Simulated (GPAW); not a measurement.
## Cost against accuracy in the optics of SnPd3

Aim: to see which settings the spectrum of SnPd3 depends on, and what each costs.

Program: GPAW 26.7.0. Level of theory: DFT, revPBE, plane-wave PAW (GPAW data sets), scalar-relativistic, RPA, optical limit. Results are calculated unless marked as measured.

## (1) The starting structure

Symmetry: P4/mmm, No. 123, tetragonal system. Conventional cell: a = 4.070 Å, b = 4.070 Å, c = 3.720 Å, α = 90.00°, β = 90.00°, γ = 90.00°. Sn has 12 Pd at 2.76 to 2.88 Å nearest. Nearest to Pd lie 8 Pd at 2.76 Å and 4 Sn at 2.88 Å. Nearest to Pd lie 4 Sn at 2.76 Å and 8 Pd at 2.76 to 2.88 Å. Farther neighbours are not listed.

Coordinates:

```
Sn Pd
1.0
     4.07000    0.00000    0.00000
     0.00000    4.07000    0.00000
     0.00000    0.00000    3.72000
Sn Pd
1 3
Direct
  0.00000 0.00000 0.00000
  0.50000 0.50000 0.00000
  0.50000 0.00000 0.50000
  0.00000 0.50000 0.50000
```

## (2) Ground state

First the ground state: is it a metal or has it a gap?

This step: DFT, revPBE, plane-wave PAW (GPAW data sets), scalar-relativistic, ground state (GPAW 26.7.0).

gs.py reads:

```python
from ase import Atoms
from ase.dft.bandgap import bandgap
from gpaw import GPAW, PW, FermiDirac

atoms = Atoms(['Sn', 'Pd', 'Pd', 'Pd'],
              cell=[[4.07000000, 0.00000000, 0.00000000],
                    [0.00000000, 4.07000000, 0.00000000],
                    [0.00000000, 0.00000000, 3.72000000]],
              scaled_positions=[[0.00000000, 0.00000000, 0.00000000],
                                [0.50000000, 0.50000000, 0.00000000],
                                [0.50000000, 0.00000000, 0.50000000],
                                [0.00000000, 0.50000000, 0.50000000]],
              pbc=[True, True, True])
atoms.calc = GPAW(mode=PW(450), xc='revPBE', kpts={'size': (6, 6, 6), 'gamma': True},
                  occupations=FermiDirac(0.05), maxiter=150, txt='gs.txt')
print('energy (eV)', atoms.get_potential_energy())
print('Fermi level (eV)', atoms.calc.get_fermi_level())
print('valence electrons', atoms.calc.get_number_of_electrons())
print('gap (eV)', bandgap(atoms.calc, output=None)[0])
print('direct gap (eV)', bandgap(atoms.calc, direct=True, output=None)[0])
atoms.calc.write('gs.gpw')
```

Command:

```console
$ OMP_NUM_THREADS=1 python gs.py
```

Numbers of over 12 decimals in the logs are rounded to 6 here.

The log of the run:

```text
__  _  _
 | _ |_)|_||  |
 |__||  | ||/\| - 26.7.0

Versions:
  Python: 3.12.14
  ASE:    3.29.0
  Numpy:  2.5.5
  Scipy:  1.18.1
  Libxc:  7.0.0

Input parameters:
  mode=PW(ecut=450.000000),
  kpts=MonkhorstPack(size=(6, 6, 6), gamma=True),
  maxiter=150,
  occupations=Occupations(name='fermi-dirac', width=0.05, fixmagmom=False),
  xc=XC(name='revPBE')

Diagonalizing LCAO Hamiltonian
Converting LCAO to pw mode
[...]
|        ... |               |           |
|         22 |         8.361 |     2.000 |
|         23 |         8.821 |     2.000 |
[...]
|         37 |        19.602 |     0.000 |
|        ... |               |           |
|         41 |        27.632 |     0.000 |

No gap
No difference between direct/indirect transitions

--- standard output ---
energy (eV) -15.403593
Fermi level (eV) 10.807459
valence electrons 62.0
gap (eV) 0.0
direct gap (eV) 0.0
[key lines of the parts left out:]
Converged in 12 steps
Free energy:     -15.408627
dipole moment: (-25.620273, -25.620273, -23.409341)  # |e|*Ang
```

Run time: 44 s. Hardware: 1 thread of Arm Neoverse V1, shared host; peak memory 0.19 GiB.

Read-outs, printed or worked out from the files:

* energy: -15.40 eV
* Fermi energy: 10.81 eV
* electrons: 62

There are states at the Fermi level within the smearing, so the occupations stay smeared and the carriers get a Drude term.

## (3) Bands for the response

The response needs many more empty bands than the density does.

This step: DFT, revPBE, plane-wave PAW (GPAW data sets), scalar-relativistic, bands at fixed density (GPAW 26.7.0).

nscf.py reads:

```python
from ase.dft.bandgap import bandgap
from gpaw import GPAW, FermiDirac

calc = GPAW('gs.gpw').fixed_density(kpts={'size': (8, 8, 10), 'gamma': True}, nbands=68, convergence={'bands': 62},
                                    occupations=FermiDirac(0.05), txt='nscf.txt')
print('gap (eV)', bandgap(calc, output=None)[0])
print('direct gap (eV)', bandgap(calc, direct=True, output=None)[0])
print('top band over the Fermi level (eV)', min(calc.get_eigenvalues(kpt=k)[61] for k in range(len(calc.get_ibz_k_points()))) - calc.get_fermi_level())
calc.write('full.gpw', mode='all')
```

Command:

```console
$ OMP_NUM_THREADS=1 python nscf.py
```

The log of the run:

```text
Diagonalizing LCAO Hamiltonian
Converting LCAO to pw mode
convergence criteria:
- Maximum integral of absolute [eigenst]ate change: 4e-08 eV^2 / valence electron
maximum number of iterations: 150

SCF iterations
|iter     |      energy | eigst |  dens |
|iter:   1||             | +2.90 |       |
|iter:   2||             | +1.61 |       |
|iter:   3||             | +0.49 |       |
[...]
[... 35 further cycles ...]
[...]
|iter:  53||             | -7.05 |       |
|iter:  54||             | -7.21 |       |
|iter:  55||             | -7.44c|       |
SCF steps: 55
  __  _  _
 | _ |_)|_||  |
 |__||  | ||/\| - 26.7.0

Versions:
  Python: 3.12.14
  ASE:    3.29.0
  Numpy:  2.5.5
  Scipy:  1.18.1
  Libxc:  7.0.0

Input parameters:
  mode=PW(ecut=450.000000),
  convergence={'bands': 62},
  gpts=array([20, 20, 20]),
  kpts=MonkhorstPack(size=(8, 8, 10), gamma=True),
  maxiter=150,
  nbands=68,
  occupations=Occupations(name='fermi-dirac', width=0.05, fixmagmom=False),
  parallel={},
  xc=XC(name='revPBE')

--- standard output ---
gap (eV) 0.0
direct gap (eV) 0.0
top band over the Fermi level (eV) 29.454891
```

The job ended after 8.9 min (1 thread; peak memory 0.32 GiB).

## (4) Dielectric function, RPA

Local fields let the induced charge screen the field inside the cell, which as a rule lowers ε, most along directions where the density is uneven.

This step: DFT, revPBE, plane-wave PAW (GPAW data sets), scalar-relativistic, RPA, optical limit (GPAW 26.7.0).

df.py reads:

```python
from gpaw.response.df import DielectricFunction

df = DielectricFunction('full.gpw', frequencies={'type': 'nonlinear', 'domega0': 0.03, 'omega2': 8},
                        ecut=80,
                        eta=0.15,
                        nbands=62,
                        rate=0.03,
                        txt='df.txt')
for direction in ['x', 'z']:
    df.get_dielectric_function(xc='RPA', direction=direction, filename=f'df_{direction}.csv')
```

Command:

```console
$ OMP_NUM_THREADS=1 python df.py
```

The log of the run:

```text
Using integrator: PointIntegrator
NonLinearFrequencyDescriptor(from 0.000 to 81.948 eV, 522 points)
Nonperiodic BCs:  [False False False]
Using integrator: PointIntegrator
NonLinearFrequencyDescriptor(from 0.000 to 81.948 eV, 522 points)
Nonperiodic BCs:  [False False False]
Using integrator: PointIntegrator

Calculating chi0 body with:
    Ground state adapter containing:
    Number of spins: 1
    Number of kpoints: 640
    Number of irreducible kpoints: 90
    Number of completely occupied states: 29
    Number of partially occupied states: 33

[...]
Integral kind: spectral function wings

Calculating drude chi0 with:
    Number of frequency points:522
    Plasma frequency decay rate: 0.03 eV

    Ground state adapter containing:
    Number of spins: 1
    Number of kpoints: 640
    Number of irreducible kpoints: 90
    Number of completely occupied states: 29
    Number of partially occupied states: 33

Symmetries of q_c:
    Direct symmetries (Uq -> q): 16
    Indirect symmetries (TUq -> q): 0
In total 16 allowed symmetries.

90 groups of equivalent kpoints. 85.9375% reduction.

Integral kind: intraband
Plasma frequency:
[[1.75-0.j 0.  +0.j 0.  +0.j]
 [0.  +0.j 1.75-0.j 0.  +0.j]
 [0.  +0.j 0.  +0.j 1.75-0.j]]
```

Run time: 37 s. Hardware: 1 thread; peak memory 0.48 GiB.

The Im ε has structure finer than the step of the table below, so its rows give means over 1 eV, whole bins alone (the curve runs from 0.305 to 25.0 eV). Peaks (eV: height): E ∥ x 0.7: 49.3, 1.2: 47.6; E ∥ z 1.6: 55.2.

Sum at mesh points, not converged in k. Table of Im ε by photon energy; means over each step:

```tsv
photon energy (eV)	E ∥ x	E ∥ z
1	43.9	42.8
2	30.2	32.1
3	12.2	11.9
4	6.89	6.08
5	5.60	5.60
6	5.12	5.33
7	4.15	4.31
8	3.43	3.26
9	3.38	3.17
10	2.99	2.76
11	2.47	2.42
12	2.19	2.11
13	1.80	1.94
14	1.50	1.52
15	1.28	1.26
16	1.16	1.24
17	1.15	1.31
18	1.17	1.22
19	0.923	0.971
20	0.895	0.886
21	0.768	0.741
22	0.637	0.710
23	0.581	0.555
24	0.485	0.499
```

## (5) ALDA kernel

ALDA on top of RPA lets exchange and correlation respond too.

This step: DFT, revPBE, plane-wave PAW (GPAW data sets), scalar-relativistic, linear-response TDDFT with the ALDA kernel, optical limit (GPAW 26.7.0).

df.py: that of step 4 with these lines changed.

```diff
@@ -8,3 +8,3 @@
                         txt='df.txt')
-for direction in ['x', 'z']:
-    df.get_dielectric_function(xc='RPA', direction=direction, filename=f'df_{direction}.csv')
+for direction in ['x']:
+    df.get_dielectric_function(xc='ALDA', direction=direction, filename=f'df_{direction}.csv')
```

Command:

```console
$ OMP_NUM_THREADS=1 python df.py
```

The log of the run:

```text
Using integrator: PointIntegrator
NonLinearFrequencyDescriptor(from 0.000 to 81.948 eV, 522 points)
Nonperiodic BCs:  [False False False]
Using integrator: PointIntegrator
NonLinearFrequencyDescriptor(from 0.000 to 81.948 eV, 522 points)
Nonperiodic BCs:  [False False False]
Using integrator: PointIntegrator

Calculating chi0 body with:
    Ground state adapter containing:
    Number of spins: 1
    Number of kpoints: 640
    Number of irreducible kpoints: 90
    Number of completely occupied states: 29
    Number of partially occupied states: 33

[...]
Integral kind: spectral function wings

Calculating drude chi0 with:
    Number of frequency points:522
    Plasma frequency decay rate: 0.03 eV

    Ground state adapter containing:
    Number of spins: 1
    Number of kpoints: 640
    Number of irreducible kpoints: 90
    Number of completely occupied states: 29
    Number of partially occupied states: 33

Symmetries of q_c:
    Direct symmetries (Uq -> q): 16
    Indirect symmetries (TUq -> q): 0
In total 16 allowed symmetries.

90 groups of equivalent kpoints. 85.9375% reduction.

Integral kind: intraband
Plasma frequency:
[[1.75-0.j 0.  +0.j 0.  +0.j]
 [0.  +0.j 1.75-0.j 0.  +0.j]
 [0.  +0.j 0.  +0.j 1.75-0.j]]
```

Run time: 43 s. Hardware: 1 thread; peak memory 1.1 GiB.

The Im ε has structure finer than the step of the table below, so its rows give means over 0.5 eV, whole bins alone (the curve runs from 0.305 to 25.0 eV). Peaks (eV: height): base run 0.75: 49.3, 1.25: 47.6; ALDA kernel 0.75: 49.5, 1.25: 47.8.

The runs together. The Im ε by photon energy; means over each step:

```tsv
photon energy (eV)	base run	ALDA kernel
1.0	44.3	44.4
1.5	43.3	43.4
2.0	30.2	30.2
2.5	16.8	16.8
3.0	11.8	11.8
3.5	8.95	8.94
4.0	6.65	6.64
4.5	5.83	5.83
5.0	5.68	5.69
5.5	5.34	5.34
6.0	5.22	5.21
6.5	4.74	4.72
7.0	4.05	4.03
7.5	3.82	3.81
8.0	3.36	3.35
8.5	3.24	3.23
9.0	3.43	3.43
9.5	3.32	3.32
10.0	2.96	2.96
10.5	2.70	2.69
11.0	2.47	2.48
11.5	2.30	2.31
12.0	2.19	2.20
12.5	2.07	2.07
13.0	1.77	1.78
13.5	1.58	1.60
14.0	1.51	1.52
14.5	1.42	1.43
15.0	1.25	1.27
15.5	1.21	1.23
16.0	1.16	1.19
16.5	1.11	1.13
17.0	1.15	1.19
17.5	1.20	1.23
18.0	1.19	1.22
18.5	1.06	1.08
19.0	0.905	0.922
19.5	0.887	0.910
20.0	0.908	0.933
20.5	0.859	0.878
21.0	0.764	0.773
21.5	0.677	0.682
22.0	0.629	0.635
22.5	0.622	0.628
23.0	0.582	0.585
23.5	0.541	0.544
24.0	0.484	0.486
24.5	0.430	0.433
```

## (6) Broadening, 0.02 eV

The broadening is typed; it stands in for lifetimes and for the finite mesh, and it sets peak heights.

This step: DFT, revPBE, plane-wave PAW (GPAW data sets), scalar-relativistic, RPA, optical limit (GPAW 26.7.0).

df.py reads:

```python
from gpaw.response.df import DielectricFunction

df = DielectricFunction('full.gpw', frequencies={'type': 'nonlinear', 'domega0': 0.03, 'omega2': 8},
                        ecut=80,
                        eta=0.02,
                        nbands=62,
                        rate=0.03,
                        txt='df.txt')
for direction in ['x']:
    df.get_dielectric_function(xc='RPA', direction=direction, filename=f'df_{direction}.csv')
```

Command:

```console
$ OMP_NUM_THREADS=1 python df.py
```

The log of the run:

```text
Using integrator: PointIntegrator
NonLinearFrequencyDescriptor(from 0.000 to 81.948 eV, 522 points)
Nonperiodic BCs:  [False False False]
Using integrator: PointIntegrator
NonLinearFrequencyDescriptor(from 0.000 to 81.948 eV, 522 points)
Nonperiodic BCs:  [False False False]
Using integrator: PointIntegrator

Calculating chi0 body with:
    Ground state adapter containing:
    Number of spins: 1
    Number of kpoints: 640
    Number of irreducible kpoints: 90
    Number of completely occupied states: 29
    Number of partially occupied states: 33

[...]
Integral kind: spectral function wings

Calculating drude chi0 with:
    Number of frequency points:522
    Plasma frequency decay rate: 0.03 eV

    Ground state adapter containing:
    Number of spins: 1
    Number of kpoints: 640
    Number of irreducible kpoints: 90
    Number of completely occupied states: 29
    Number of partially occupied states: 33

Symmetries of q_c:
    Direct symmetries (Uq -> q): 16
    Indirect symmetries (TUq -> q): 0
In total 16 allowed symmetries.

90 groups of equivalent kpoints. 85.9375% reduction.

Integral kind: intraband
Plasma frequency:
[[1.75-0.j 0.  +0.j 0.  +0.j]
 [0.  +0.j 1.75-0.j 0.  +0.j]
 [0.  +0.j 0.  +0.j 1.75-0.j]]
```

Run time: 37 s. Hardware: 1 thread; peak memory 0.48 GiB.

The Im ε has structure finer than the step of the table below, so its rows give means over 1 eV, whole bins alone (the curve runs from 0.305 to 25.0 eV). Peaks (eV: height): base run 0.7: 49.3, 1.2: 47.6; broadening, 0.02 eV 0.7: 90.1, 0.7: 79.3, 1.0: 41.3, 1.2: 90.5, 1.6: 58.9, 1.9: 57.3.

The runs together. The Im ε by photon energy; means over each step:

```tsv
photon energy (eV)	base run	broadening, 0.02 eV
1	43.9	49.7
2	30.2	32.7
3	12.2	11.9
4	6.89	6.51
5	5.60	5.47
6	5.12	5.13
7	4.15	4.12
8	3.43	3.36
9	3.38	3.43
10	2.99	3.00
11	2.47	2.44
12	2.19	2.19
13	1.80	1.79
14	1.50	1.48
15	1.28	1.25
16	1.16	1.14
17	1.15	1.15
18	1.17	1.20
19	0.923	0.893
20	0.895	0.902
21	0.768	0.768
22	0.637	0.624
23	0.581	0.576
24	0.485	0.476
```

## (7) What came out

What this shows: The carriers' damping of 0.03 eV is typed, not computed; it shapes the response at the lowest energies. Spin-orbit coupling is left out although heavy atoms are present. In this version of GPAW the matrix elements of the optical limit are incomplete, which can lower ε − 1 by up to a tenth where first-row anions or d states rule, and shift it by more in d metals. GPAW's carrier term has the form −ωp²/(ω + i·rate)², which damps like twice the rate and fails at low energy, so the curves leave the lowest energies out. In the base run the sum runs over mesh points 0.19 Å⁻¹ apart with no interpolation, so peaks are partly noise of the mesh, and the Drude plasma energy, a sum over the Fermi surface, isn't converged.

[Machine, clock and banner lines and Python warnings are left out of the logs.]

[Logs are printed without paths, hosts, clocks, repeated set-up lines and the standing remarks that a program may print on its own settings, such as how far it seeks lower states.]

[Hosts, paths, dates, database ids (printed as entryN), source tags and the programs' standing remarks are cut or masked in the printed files.]
